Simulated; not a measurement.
# Thermal amplitudes and Debye-Waller factors of Pb and La in LaPb₃ at 100 K from self force constants

Before I use a phonon calculation of LaPb₃ to set starting B factors for a diffraction refinement, I want to know whether its thermal amplitudes are sensible. One number per atom should nearly suffice: the self force constant $\Phi$, the restoring force per unit displacement when that atom alone is moved.

## From modes to one atom

I write $\xi$ for the displacement of an atom of mass $M$ along one Cartesian direction and $U=\langle\xi^2\rangle$. In the harmonic approximation the crystal is a set of independent oscillators with mass-weighted coordinates $Q$. Half the mean energy of each is potential:

$$\tfrac12\omega^2\langle Q^2\rangle=\tfrac12\,\hbar\omega\left(\frac{1}{e^{\hbar\omega/k_BT}-1}+\frac12\right)
\;\Rightarrow\;
\langle Q^2\rangle=\frac{\hbar}{2\omega}\coth\frac{\hbar\omega}{2k_BT}.$$

A mode enters $\xi$ with its polarization component $\varepsilon$ divided by $\sqrt M$. The weights $|\varepsilon|^2$, summed over all modes, define the atom's projected spectrum $g(\omega)$, normalized to one. Hence

$$U=\frac{\hbar}{2M}\int g(\omega)\,\frac{\coth(\hbar\omega/2k_BT)}{\omega}\,d\omega .$$

The diagonal element of the dynamical matrix is $\sum|\varepsilon|^2\omega^2$ at each wavevector. Its average over the zone keeps only the term in which the atom acts on itself, so $\Phi=M\langle\omega^2\rangle$ exactly.

La sits on a cubic site and is isotropic. Pb, on a face centre, has two different amplitudes, so I average over the three directions and use a third of the trace throughout.

**Einstein.** If the neighbours are held fixed, the whole spectrum sits at $\omega_E^2=\Phi/M$. With $k_B\Theta_E=\hbar\omega_E$,

$$U_E=\frac{\hbar^2}{2Mk_B\Theta_E}\coth\frac{\Theta_E}{2T}.$$

This is a lower bound. Expanding the coth in its poles gives

$$\frac{\hbar}{2M\omega}\coth\frac{\hbar\omega}{2k_BT}=\frac{k_BT}{M}\sum_{n=-\infty}^{\infty}\frac{1}{\omega^2+(2\pi nk_BT/\hbar)^2},$$

and every term is convex in $\omega^2$. Any spread of frequencies at fixed $\langle\omega^2\rangle$ therefore raises $U$.

**Debye.** Neighbours do yield, and in long acoustic waves they move along with the atom. The simplest spectrum with such waves is $g=3\omega^2/\omega_D^3$ up to $\omega_D$. Its second moment is $\tfrac35\omega_D^2$, so $\omega_D^2=\tfrac53\Phi/M$. With $t=\hbar\omega/k_BT$, $x=\hbar\omega_D/k_BT=\Theta_D/T$ and $\coth(t/2)=1+2/(e^t-1)$,

$$U_D=\frac{3\hbar^2}{2Mk_BTx^3}\left[\frac{x^2}{2}+2\int_0^x\frac{t\,dt}{e^t-1}\right]
=\frac{3\hbar^2T}{Mk_B\Theta_D^2}\left[\phi(x)+\frac x4\right],$$

where $\phi(x)=\frac1x\int_0^x t\,dt/(e^t-1)$. Integrating $t/(e^t-1)=1-t/2+t^2/12-t^4/720+\dots$ term by term gives

$$\phi(x)+\frac x4=1+\frac{x^2}{36}-\frac{x^4}{3600}+\dots$$

In the classical limit $U=k_BT\langle\omega^{-2}\rangle/M$. This is $k_BT/\Phi$ for Einstein and, since $\langle\omega^{-2}\rangle=3/\omega_D^2$, $\tfrac95k_BT/\Phi$ for Debye.

## Numbers

| quantity | symbol | value | unit | origin |
| --- | --- | --- | --- | --- |
| temperature | $T$ | 100 | K | chosen condition |
| sin θ/λ of a reflection | $\sin\theta/\lambda$ | 0.4 | 1/Å | chosen condition |
| shortest interatomic distance | $d$ | 3.452 | Å | computed [1] |
| highest frequency of the computed spectrum | $\tilde\nu_{\max}$ | 119.2 | cm⁻¹ | computed [1] |
| geometric mean frequency of the spectrum | $\tilde\nu_{\log}$ | 65.30 | cm⁻¹ | computed [1] |
| mass of Pb | $M_{\rm Pb}$ | 207.20 | u | tabulated atomic mass (natural abundance) |
| self force constant of Pb, a third of the trace | $\Phi_{\rm Pb}$ | 3.456 | eV/Å² | computed [1] |
| mass of La | $M_{\rm La}$ | 138.91 | u | tabulated atomic mass (natural abundance) |
| self force constant of La, a third of the trace | $\Phi_{\rm La}$ | 4.002 | eV/Å² | computed [1] |

[1] Computed: unnamed code, DFT PBEsol, scalar-relativistic, plane waves, PAW; PAW set soft_1.

Constants: $\hbar$ = 1.0546×10⁻³⁴ J s; $k_B$ = 1.3806×10⁻²³ J/K; $u$ = 1.6605×10⁻²⁷ kg; $e$ = 1.6022×10⁻¹⁹ C.

Starting structures of one or more of the runs came from the Crystallography Open Database.

The runs behind the computed values (settings):

| task | program | k mesh | q mesh or supercell | cutoff | occupations | volume an atom (Å³) | gap on the mesh (eV) |
| --- | --- | --- | --- | --- | --- | --- | --- |
| phonons by linear response | unnamed code | 12×12×12 | 3×3×3 | 420 eV | methfessel-paxton 0.2 eV | 29.077 | none |

The factor $10^{20}e$ turns eV/Å² into J/m², and a final $10^{20}$ turns m² into Å². For Pb:

$$\Theta_E=\frac{1.0546\times10^{-34}}{1.3806\times10^{-23}}\sqrt{\frac{3.456\times1.6022\times10^{-19}\times10^{20}}{207.20\times1.6605\times10^{-27}}}=96.91\ \mathrm{K}$$

$$U_E=\frac{(1.0546\times10^{-34})^2\times10^{20}}{9.207\times10^{-46}}\coth(0.4845)=0.00269\ \text{Å}^2$$

Here $9.207\times10^{-46}$ is $2Mk_B\Theta_E$ in SI units. For the Debye shape,

$$x=\sqrt{\tfrac53}\times\frac{96.91}{100}=1.251,\qquad
\phi+\frac x4=1+\frac{1.251^2}{36}-\frac{1.251^4}{3600}=1.043$$

$$U_D=\frac{3\times(1.0546\times10^{-34})^2\times10^{20}}{7.434\times10^{-46}}\times1.043=0.00468\ \text{Å}^2$$

with $Mk_BTx^2=7.434\times10^{-46}$ in SI units. For La, in the same order:

$$\Theta_E=\frac{1.0546\times10^{-34}}{1.3806\times10^{-23}}\sqrt{\frac{4.002\times1.6022\times10^{-19}\times10^{20}}{138.91\times1.6605\times10^{-27}}}=127.4\ \mathrm{K}$$

$$U_E=\frac{(1.0546\times10^{-34})^2\times10^{20}}{8.114\times10^{-46}}\coth(0.6370)=0.00244\ \text{Å}^2$$

$$x=\sqrt{\tfrac53}\times\frac{127.4}{100}=1.645,\qquad
\phi+\frac x4=1+\frac{1.645^2}{36}-\frac{1.645^4}{3600}=1.073$$

$$U_D=\frac{3\times(1.0546\times10^{-34})^2\times10^{20}}{8.617\times10^{-46}}\times1.073=0.00415\ \text{Å}^2$$

The ratio $U_D/U_E$ is about 1.7 for both atoms, just under the classical 9/5. At 100 K both atoms are nearly classical.

## What diffraction sees

For a Gaussian displacement the scattering amplitude is multiplied by $\exp(-G^2U/2)$. With $G=4\pi\sin\theta/\lambda$ this is $\exp[-B(\sin\theta/\lambda)^2]$, where $B=8\pi^2U$. For Pb in the Debye estimate,

$$B=8\pi^2\times0.00468=0.370\ \text{Å}^2.$$

La, with the smaller amplitude, has roughly 0.33 Å². If all atoms had the B of Pb, the intensity at $\sin\theta/\lambda=0.4$ Å⁻¹ would be multiplied by

$$e^{-2W}=\exp(-2\times0.370\times0.4^2)=0.888 .$$

As a check on the harmonic picture, I compare the three-dimensional amplitude with the shortest interatomic distance:

$$\frac{\sqrt{3U_D}}{d}=\frac{\sqrt{3\times0.00468}}{3.452}=0.034,$$

well below the tenth or so at which crystals commonly melt.

## Against the full harmonic sum

| quantity | this estimate | held against | unit | estimate less reference |
| --- | --- | --- | --- | --- |
| Einstein amplitude of Pb, against the sum over the full harmonic spectrum (a third of the trace of U) | 0.00269 | 0.00421 (a) | Å² | −0.00152 (−36 %) |
| Debye amplitude of Pb, against the same | 0.00468 | 0.00421 (a) | Å² | +4.70×10⁻⁴ (+11.2 %) |
| Einstein amplitude of La, against the sum over the full harmonic spectrum (a third of the trace of U) | 0.00244 | 0.00406 (a) | Å² | −0.00162 (−40 %) |
| Debye amplitude of La, against the same | 0.00415 | 0.00406 (a) | Å² | +9.0×10⁻⁵ (+2.2 %) |

(a) Full calculation, as in [1].

The reference is a calculation, not a measurement, and it rests on the same PBEsol force constants as my $\Phi$. The comparison therefore tests only the assumed shape of the spectrum. The Einstein values fall short by 36 and 40 %, on the side the bound requires: the cage of fixed neighbours is too stiff a picture.

The reference has its own doubt, because a finite mesh misses the longest waves. In the classical Debye integral $\omega^{-2}$ cancels $\omega^2$, so the share below a cutoff is $q_c/q_D$. With four atoms in the cell, omitting the mesh cell around zero wavevector costs about $(4N^3)^{-1/3}\approx0.6/N$ for $N$ points a side. The full calculation interpolates from the 3×3×3 points to about 15 points a side before summing, so a Debye spectrum would lose roughly 4 %. The computed sound speeds give the longest waves less weight than that and put the loss nearer 2 or 3 %. La's 2.2 % is of this size, so I count it as agreement within the mesh error and no finer.

For Pb the missing waves have the right sign to explain part of the overshoot. They cannot explain why Pb overshoots by roughly 0.0004 Å² more than La, since in a long wave all atoms move equally and both references lose the same amount. That difference must come from the shape. Equal motion also requires the low-frequency parts of $g$ to stand in the ratio of the masses, about 1.5 for Pb to La. My two Debye spectra give $(1.645/1.251)^3$, about 2.3. They cannot both be right at the low end. The sound speeds of the full calculation show that both carry too much weight at the lowest frequencies, Pb's spectrum more so than La's.

For the refinement this hardly matters: an 11 % change in B moves the intensity factor above by about 0.01. The computed amplitudes are sensible as harmonic values: they lie above the Einstein bound and within about a tenth of the Debye estimate. I would start the refinement from them, with $B=8\pi^2U$ of roughly 0.33 Å² for Pb and 0.32 Å² for La, and expect measured ones to lie higher if thermal expansion, anharmonicity or static disorder is appreciable. An error in $\Phi$ itself passes almost inversely into $U$. The neglected spin-orbit coupling, known to soften phonons in elemental lead, is a possible source of one here.

## A neighbouring quantity

The mean-square velocity of each atom follows from the same mode average, with $1/\omega$ replaced by $\omega$. At high temperature its first quantum correction depends only on $\langle\omega^2\rangle$, hence on $\Phi/M$. Measuring an atom's mean kinetic energy, for instance by neutron scattering at large momentum transfer, would test the computed self force constant without any assumption about the shape of the spectrum.

Measured cost of this study's runs, whether or not they are used above (PBEsol, LaPb3, 4 atoms, cutoff 420 eV), all on 1 × NVIDIA GB200 (shared by up to 2 runs) with 16 threads of Arm Neoverse V2, shared host:

| run | k-mesh | q-mesh | dense mesh | wall time |
| --- | --- | --- | --- | --- |
| cell relaxation | 6×6×6 | – | – | 2.5 s |
| DFPT phonons and electron-phonon coupling | 12×12×12 | 3×3×3 | 16×16×16 | 58 s |
